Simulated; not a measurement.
# The vacancy V_O (site 1) in ZnP2O6 (C2/c) at charge +2, part 2 of 2

Aim: the structure, spin and electronic states of V_O (site 1) in ZnP2O6 (C2/c) with charge +2. The model is a cell of 72 host atoms with 1 O taken out.

Plane-wave PAW DFT, PBEsol; relaxation and single points of a defect supercell at fixed charge in a uniform background.

So far: The starting structure; Relaxation, PBEsol.

### 2. Relaxation, PBEsol (continued)

Level of this step: plane-wave PAW DFT, PBEsol; relaxation of all atoms of a defect supercell at fixed charge in a uniform background.

Relaxation path:

```
step  energy less that of the first step (eV)  largest force component (eV/Å)
   1                                   0.0000                          5.1715
   2                                  -1.7483                          2.8012
   3                                  -3.1027                          1.7608
   4                                  -3.6603                          1.4562
   5                                  -4.0967                          1.0276
   6                                  -4.3004                          0.8111
   7                                  -4.4889                          0.5797
   8                                  -4.6683                          0.6745
   9                                  -4.8286                          1.2197
  10                                  -4.9122                          1.2019
  11                                  -4.9375                          0.7200
  12                                  -4.6405                          1.6069
  13                                  -5.0758                          0.1288
  14                                  -5.0612                          0.1968
  15                                  -5.0862                          0.1123
  16                                  -5.0908                          0.0573
  17                                  -5.0915                          0.0195
  18                                  -5.0915                          0.0196
```

Relaxation steps 12, 14 were tried and not accepted.

The atoms that moved most (Å, from the sites as typed, ahead of the random displacement, the mean shift of all atoms taken out):

```csv
atom,dx,dy,dz,length
P13,1.269,0.247,0.438,1.365
O29,0.464,0.183,0.415,0.649
O50,0.299,0.349,0.020,0.460
O57,-0.309,-0.087,-0.158,0.358
O70,0.181,-0.139,-0.195,0.299
P10,-0.040,-0.087,-0.213,0.234
Zn6,-0.042,-0.090,-0.198,0.221
Zn3,-0.100,0.155,0.072,0.198
```

The largest force component ends at 0.0196 eV/Å, within the tolerance of 0.02 eV/Å. The energy fell by 5.09 eV, counted from the randomly displaced start.

Neighbours of the ideal centre at the end:

```csv
atom,distance (Å)
Zn6,2.265
Zn3,2.415
O70,2.533
O69,2.658
O61,2.661
O38,2.780
O43,2.806
O67,2.810
P13,2.845
O50,2.857
```

Among the atoms that came to bonding distance: P13–O57 1.73 Å (from 3.44).

### 3. Levels and charges at this geometry

The relaxed structure is kept and the sampling changed to a 2×2×2 shifted mesh. This run also reports how far each state near the gap is spread.

The sampling is now a 2×2×2 shifted mesh.

The input, qp2.point/input.yaml:

```yaml
crystal:
  checkpoint: "../qp2.relax.run"
  host: checkpoint
total_charge: 2
basis:
  ecutwfc: 420
  xc_grid: 2
hamiltonian:
  xc: pbesol
kpoints:
  mp_grid: { grid: [2, 2, 2], shift: [0.5, 0.5, 0.5] }
scf:
  occupations: { method: fermi_dirac, width: 0.01 }
  max_iter: 100
output:
  forces: true
  eigenvalues: true
  charged_corrections:
    epsilon: [2.92, 3.0, 2.95]
    static_epsilon: [[6.07, 0.0, -0.33], [0.0, 7.97, 0.0], [-0.33, 0.0, 7.91]]
    defect_position: [0.479477, 0.676018, 0.447377]
  eigenstates: { localisation: true }
  populations: true
  band_densities: [{ bands: [v1, v1] }, { bands: [c1, c1] }]
  write_density: true
  write_potential: true
  volumetric_format: npy
checkpoint:
  read: "../qp2.relax.run"
  write: "../qp2.point.run"
  compress: false
  write_wavefunctions: false
  write_every: 100000
```

Started as:

```sh
dft run input.yaml --threads 4 --pin off --max-ram 7536MiB --backend cpu --events-out ev --progress --plain --runs-dir out
```

Numbers of over 12 decimals in the logs are rounded to 6 here.

Log:

```text
[...]
crystal.checkpoint: the structure is that of <dir>, a `relax` run, at its step 18: its result, under pbesol at a charge of 2 e; 71 atoms read, 0 with a starting moment; crystal.structure_sha256 for this input is
[...]
Crystal: 71 atoms, lattice volume = 823.122 Å³
Basis set: ecut = 420 eV, 16069 PW (Γ), exchange–correlation on 144×128×180 points (8 copies of the dense FFT grid, shifted against one another)
Bands: 299, of which v1, the nominal top of the filled ones, is band 228 counted from 1 (227 counted from 0)
Symmetry: 1 space group operations
[...]
k-points: 4 of 8 (time reversal used)
[...]
SCF iter   6: F=-64484.942735 eV  HF=-64484.942735 eV  |F-HF|=1.41e-9  |Δ(HF+E_count)|=   3.65e-8  Δρ=1.46e-6  dr2=1.74e-8  ethr=2.19e-11  ⟨swp⟩=10.5  Hψ=7526  notcnv=0
SCF 1 converged in 6 iterations: F = -64484.942735 eV  dr2 = 1.74e-8
[...]
SCF converged after 6 iterations
Free energy (F): -64484.942735 eV
[...]
Internal energy: -64484.942735 eV  (E = F + TS)
E sigma→0 (E₀):  -64484.942735 eV
Fermi energy:    6.463739 eV
[...]
--- Forces (eV/Å), atoms counted from 1 ---
  atom   1  Zn     0.00028737    -0.00043154    -0.00111220
  atom   2  Zn     0.00067610     0.00226763    -0.00077778
  atom   3  Zn    -0.00518216     0.00913164     0.00348059
  [... 2 atoms left out ...]
  atom   6  Zn     0.00579340     0.00230637    -0.00998456
  [... 6 atoms left out ...]
  atom  13  P     -0.00041557    -0.00112444     0.00533685
  [... 24 atoms left out ...]
  atom  38  O     -0.01007826     0.01057673     0.00152995
  [... 4 atoms left out ...]
  atom  43  O      0.00069206     0.00720255     0.01003039
  [... 6 atoms left out ...]
  atom  50  O      0.01079672     0.01465926     0.00596110
  [... 10 atoms left out ...]
  atom  61  O     -0.00428446     0.00266003    -0.00826653
  [... 5 atoms left out ...]
  atom  67  O      0.01527773    -0.00527739    -0.00375424
  [... 1 atom left out ...]
  atom  69  O     -0.00371663    -0.01234503    -0.01154867
  atom  70  O     -0.00137473    -0.01228495    -0.01560709
  [... 1 atom left out ...]
  max |Σ_I F_I| component: 1.32e-5 eV/Å
--- Charged-cell corrections in eV (Makov–Payne, q = +2.000 e, ε = [2.920, 3.000, 2.950] of the electrons, [[6.070, 0.000, -0.330], [0.000, 7.970, 0.000], [-0.330, 0.000, 7.910]] with the ions) ---
[...]
F Makov-Payne    = n/a  (the rows are of the electrons' constant alone; dft place-levels tells what screens the charge)
[...]
--- Band table (eV) ---
[...]
[... further k-points left out ...]
--- Löwdin populations: 71 sites ---
  site symbol       q [e]
     0     Zn     10.4745
     1     Zn     10.4751
     2     Zn     10.4681
  [... 2 atoms left out ...]
     5     Zn     10.4650
  [... 6 atoms left out ...]
    12      P      2.8104
  [... 24 atoms left out ...]
    37      O      6.8816
  [... 4 atoms left out ...]
    42      O      6.8812
  [... 6 atoms left out ...]
    49      O      6.7125
  [... 10 atoms left out ...]
    60      O      6.7092
  [... 5 atoms left out ...]
    66      O      6.8230
  [... 1 atom left out ...]
    68      O      6.8702
    69      O      6.8817
  [... 1 atom left out ...]
  spilling = 0.015130 (of n_electrons = 456.000000)
--- Band densities, each state counted as filled ---
  window                                       electrons  max residual (eV)  cut levels
  bands: [v1, v1]                               2.000000             3.0e-9           0
  bands: [c1, c1]                               2.000000             2.2e-4           0
```

Wall time 77 s (4 threads of Arm Neoverse V2, shared host); peak memory 4.4 GiB.

Under PBEsol at a 2×2×2 shifted mesh the largest force component on this structure is 0.02 eV/Å.

States next to the filling edge at the first k-point, on the run's own zero (eigenstates.tsv). The participation number counts the atoms that a state is spread over, of 71; bands count from 0.

```
spin  band  energy (eV)  occupation  participation  largest share on  share
both   222        4.067        2.00           30.0               O65   0.07
both   223        4.121        2.00           28.3               O39   0.08
both   224        4.132        2.00           32.8               O71   0.07
both   225        4.165        2.00           31.1               O44   0.07
both   226        4.221        2.00           33.4               O39   0.07
both   227        4.290        2.00           21.7               O66   0.10
both   228        8.633        0.00           21.9               P24   0.12
both   229        9.487        0.00           26.3               P24   0.09
both   230        9.881        0.00           23.3               Zn6   0.12
both   231       10.316        0.00           36.5               P13   0.08
both   232       10.501        0.00           31.6               P10   0.09
```

Under PBEsol at the first k-point of a 2×2×2 shifted mesh, the highest filled state is spread over 22 of 71 atoms, and the lowest empty one, 4.34 eV above it, is spread over 22 of 71 atoms.

Löwdin populations of the atoms near the centre, and their excess over far atoms of the same element, which can also hold differences between inequivalent host sites (the log counts sites from 0):

```
atom  distance from the centre (Å)  electrons  excess
 Zn6                          2.26     10.465  -0.010
 Zn3                          2.41     10.468  -0.007
 O70                          2.53      6.882   0.060
 O69                          2.66      6.870   0.048
 O61                          2.66      6.709  -0.113
 O38                          2.78      6.882   0.059
 O43                          2.81      6.881   0.059
 O67                          2.81      6.823   0.001
```

Smooth density of the highest filled band in the ab plane at fractional z = 0.447, through the centre, with atoms of Zn and P and O within 0.45 Å of it.

Values in units of 1e-2 Å⁻³, 13 rows by 16 columns, each cell a mean:
```
0.0 0.1 0.2 0.0 0.0 0.2 0.1 0.0 0.1 0.2 0.3 0.0 0.5 1.1 0.1 0.0
0.0 0.2 0.2 0.0 0.0 0.0 0.0 0.0 0.0 0.0 0.0 0.0 0.6 1.8 0.2 0.0
0.0 0.1 0.2 0.0 0.0 0.0 0.0 0.0 0.0 0.0 0.0 0.0 0.1 0.1 0.0 0.0
0.0 0.0 0.0 0.0 0.0 0.0 0.0 0.0 0.0 0.0 0.0 0.0 0.0 0.0 0.0 0.0
0.0 0.0 0.0 0.0 0.0 0.0 0.0 0.0 0.0 0.0 0.0 0.0 0.0 0.0 0.0 0.0
0.0 0.0 0.0 0.0 0.0 0.0 0.0 0.0 0.0 0.0 0.2 0.7 0.0 0.0 0.0 0.0
0.0 0.0 0.0 0.0 0.1 0.1 0.0 0.0 0.0 0.0 0.0 0.3 0.0 0.1 0.0 0.0
0.1 0.5 0.1 0.0 0.5 0.7 0.0 0.0 0.0 0.0 0.0 0.0 0.4 0.7 0.1 0.0
0.0 0.2 0.0 0.0 0.1 0.2 0.0 0.0 0.0 0.0 0.0 0.0 0.2 0.4 0.0 0.0
0.4 0.1 0.0 0.0 0.0 0.0 0.0 0.0 0.0 0.0 0.0 0.0 0.0 0.0 0.1 0.2
1.9 0.1 0.0 0.0 0.0 0.0 0.0 0.0 0.0 0.0 0.0 0.0 0.0 0.0 0.6 2.5
0.2 0.1 1.3 0.5 0.0 0.0 0.0 0.0 0.0 0.0 0.0 0.0 0.0 0.0 0.1 0.8
0.0 0.1 3.9 1.2 0.0 0.2 0.0 0.0 0.0 0.0 0.0 0.0 0.0 0.0 0.0 0.0
```
Columns run along a (10.2 Å), rows up along b (9.5 Å). Atoms in or near the plane, at fractional coordinates: Zn at (0.18, 0.08), Zn at (0.70, 0.56), P at (0.94, 0.31), O at (0.38, 0.01), O at (0.86, 0.44), O at (0.98, 0.17), O at (0.09, 0.44), O at (0.60, 0.94).

Smooth density of the lowest empty band in the ab plane at fractional z = 0.447, through the centre, with atoms of Zn and P and O within 0.45 Å of it.

Values in units of 1e-2 Å⁻³, 13 rows by 16 columns, each cell a mean:
```
0.0 0.0 0.0 0.1 0.1 3.3 2.6 0.3 0.6 4.9 0.5 0.0 0.1 0.2 0.1 0.1
0.0 0.0 0.0 0.1 0.1 0.0 0.1 0.2 0.1 0.7 0.2 0.2 0.1 0.3 0.0 0.0
0.0 0.0 0.0 0.0 0.0 0.1 0.1 0.2 0.1 0.1 0.1 0.2 0.0 0.0 0.0 0.0
0.0 0.0 0.0 0.0 0.0 0.1 0.2 0.3 0.4 0.4 0.2 0.1 0.0 0.0 0.0 0.0
0.0 0.0 0.0 0.0 0.1 0.3 0.7 0.8 1.2 1.7 1.6 0.6 0.1 0.0 0.0 0.0
0.0 0.0 0.0 0.0 0.1 0.5 1.0 1.3 1.8 3.2 1.6 0.6 0.3 0.1 0.0 0.0
0.0 0.0 0.0 0.0 0.0 0.2 0.5 0.8 1.0 2.1 2.3 1.1 0.3 0.0 0.0 0.0
0.1 0.2 0.1 0.0 0.3 0.8 0.1 0.1 0.1 0.2 0.8 0.7 0.3 0.9 0.1 0.1
0.1 0.1 0.0 0.1 0.0 0.1 0.1 0.3 0.4 0.2 0.1 0.1 0.1 0.3 0.1 0.1
0.1 0.1 0.0 0.1 0.0 0.0 0.1 0.7 2.8 1.7 0.4 0.1 0.1 0.0 0.1 0.1
0.3 0.1 0.1 0.0 0.0 0.0 0.0 0.1 1.4 2.1 0.5 0.1 0.1 0.1 0.2 1.6
0.1 0.1 0.1 0.1 0.0 0.0 0.2 0.5 0.4 0.5 0.2 0.1 0.2 0.3 0.1 0.3
0.0 0.1 0.1 0.1 0.1 2.1 1.1 2.1 1.1 0.3 0.1 0.0 0.1 0.2 0.2 0.1
```
Columns run along a (10.2 Å), rows up along b (9.5 Å). Atoms in or near the plane, at fractional coordinates: Zn at (0.18, 0.08), Zn at (0.70, 0.56), P at (0.94, 0.31), O at (0.38, 0.01), O at (0.86, 0.44), O at (0.98, 0.17), O at (0.09, 0.44), O at (0.60, 0.94).

Valence density in the ab plane at fractional z = 0.447, through the centre, with atoms of Zn and P and O within 0.45 Å of it. It is the smooth field of the valence electrons, not physical close to the nuclei.

Ten steps, logarithmic in the rise over the least value, from '0' (0 e/Å³) to '9' (30 e/Å³), each cell a mean:
```
01112211245532235653101222100
01211000134432235664112343200
01221000011211124543112344200
01111000000000001221111232100
01221100000000000000000111000
11222100000000000000000000000
11232110000000000000000000000
01222110000000000000000000000
00010000000000000012210000000
00000000000000000025642000000
00000000000000000138973100000
01100000111100000126763100000
23321001232100001112322221100
35542112454200011110112443211
35542112344200011110012454322
33331111222100011110001344311
22110000000000011221000122211
31000000000000012322100001233
42100000000000012332100001245
64100000000000011221100001356
53212210000000000110000000246
32236631000001000000000000123
11148852122221111100000000111
00125531234432223321000111100
```
Columns run along a (10.2 Å), rows up along b (9.5 Å). Atoms in or near the plane, at fractional coordinates: Zn at (0.18, 0.08), Zn at (0.70, 0.56), P at (0.94, 0.31), O at (0.38, 0.01), O at (0.86, 0.44), O at (0.98, 0.17), O at (0.09, 0.44), O at (0.60, 0.94).

From the caveats of place-levels on the PBEsol run of this state at a 2×2×2 shifted mesh, each cut to its opening words:

- charge +2: it parts from the run at its places by a charge that spreads by about 3 Å along one vector (1.2 Å or more is wide), by its potential at epsilon [2.92, 3, [...]
- charge +2: the far atoms show a dipole or second moment of the defect's charge, for which the correction takes or leaves out 0.525 eV: further moments aren't read, and [...]

### 4. Results

| Property | Result |
| --- | --- |
| charge | +2 |
| total moment | none, the run has no spin polarisation |
| energy gained in the first finished relaxation of this state as set up | 5.09 eV, from the randomly displaced start |
| largest displacement from the ideal sites | 1.37 Å |
| atoms nearest to the centre | Zn 2.26, Zn 2.41, O 2.53, O 2.66, O 2.66, O 2.78, O 2.81, O 2.81 Å |
| highest filled state at the first k-point | spread over 22 of 71 atoms |
| lowest empty state at the first k-point | 4.34 eV above it, spread over 22 of 71 atoms |

In words: At charge +2 the cell relaxes by 5.09 eV from its start (a figure that depends in part on that start) in its first finished relaxation; after the last one (PBEsol) atoms stand up to 1.37 Å from the ideal sites; at the first k-point the highest filled state is spread over 22 of 71 atoms and the lowest empty one lies 4.34 eV above it. place-levels (PBEsol) holds charge +2 at 0 μB, and puts (+2/+1) at 1.07 eV (no change of the lowest state) above the valence top, with a gap of 4.82 eV. The energy fell by 5.091 eV from the randomly displaced start; against the sites as typed, P13 ends farthest off, by 1.37 Å, once the mean shift is taken out. Against a neutral run at the same places, place-levels reads the difference in charge as wide (2.95 Å where it is widest against the cell, wide from 1.20 Å); the carrier so read can be that of either run. What this leaves open: PBEsol makes the gap too small and tends to spread out bound carriers.

[Logs are printed without paths, hosts, clocks, repeated set-up lines and the standing remarks that a program may print on its own settings, such as how far it seeks lower states.]

[Hosts, paths, dates, database ids (printed as entryN), source tags and the programs' standing remarks are cut or masked in the printed files.]

[A defect's name tells the site on which it was built; relaxed atoms can leave that site.]

[For some hosts the program warned that the k-mesh of the response run may be too coarse for force constants and the static dielectric constant; such warnings are not shown here.]
